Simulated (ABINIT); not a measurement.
TiO2 (Pbcn), treated twice.

```
Ti O
1.0
     4.54535    0.00000    0.00000
     0.00000    5.51962    0.00000
     0.00000    0.00000    4.90920
Ti O
4 8
Direct
  0.50000 0.67299 0.75000
  0.00000 0.82701 0.25000
  0.50000 0.32701 0.25000
  0.00000 0.17299 0.75000
  0.72855 0.61828 0.08135
  0.22855 0.88172 0.91865
  0.77145 0.88172 0.58135
  0.27145 0.61828 0.41865
  0.72855 0.38172 0.58135
  0.22855 0.11828 0.41865
  0.77145 0.11828 0.08135
  0.27145 0.38172 0.91865
```

The cell and positions are those that the Materials Project relaxed with its own functionals (PBE, PBE+U or r2SCAN), kept fixed. This is not the form that TiO2 usually takes at ambient conditions.

The first (ABINIT, G0W0 on LDA, norm-conserving files, 2×2×2 mesh, 110 bands, screening to 50.3 eV, Godby-Needs plasmon pole) moved the gap on the mesh from 2.56 eV to 4.48 eV.

Q: What gap does the second give (ABINIT, G0W0 on LDA, norm-conserving files, 2×2×2 mesh, 547 bands, screening to 201.4 eV, Godby-Needs plasmon pole)?

4.11 eV, that is −0.37 eV from the first. More bands and a higher cutoff deepen the correlation part, unequally for the two edges.

The 2×2×2 mesh is coarse for this cell, which bears on the long-range parts of exchange and screening.

Wall times in the study that this comes from, which may hold more runs than are used here (ABINIT, LDA, TiO2, 12 atoms, cutoff 38 Ha), all on 4 MPI ranks of Arm Neoverse V1, shared host:

| run | k-mesh | bands | screening cutoff | frequencies | wall time |
| --- | --- | --- | --- | --- | --- |
| SCF | 4×4×4 | – | – | – | 4.2 min |
| states at fixed density | 2×2×2 | 601 | – | – | 19 min |
| screening | 2×2×2 | 110 | 1.9 Ha | plasmon pole | 98 s |
| G0W0 self-energy | 2×2×2 | 110 | 1.9 Ha | plasmon pole | 19 s |
| screening | 2×2×2 | 547 | 7.4 Ha | plasmon pole | 28 min |
| G0W0 self-energy | 2×2×2 | 547 | 7.4 Ha | plasmon pole | 24 min |

Each time is that of one step. Some steps read the files of earlier runs, which need not all be listed here.

[Paths, hosts, dates, memory and timing lines, banners, echoed tables and standing remarks are left out of the program output.]

[Logs are printed without paths, hosts, clocks, repeated set-up lines and the standing remarks that a program may print on its own settings, such as how far it seeks lower states.]

[Runs of the session that timed out or met a known fault of the program may be left out.]

[Hosts, paths, dates, database ids (printed as entryN), source tags and the programs' standing remarks are cut or masked in the printed files.]

[G0W0 gaps are taken among the corrected bands and points alone; a level outside them can change the order at an edge.]

[Where the unnamed code stands beside ABINIT at settings called matched, ABINIT's density can come from a denser mesh and the files from another edition; pairs whose starting gaps differed by over 0.03 eV were left out, so agreement reads better than it is.]
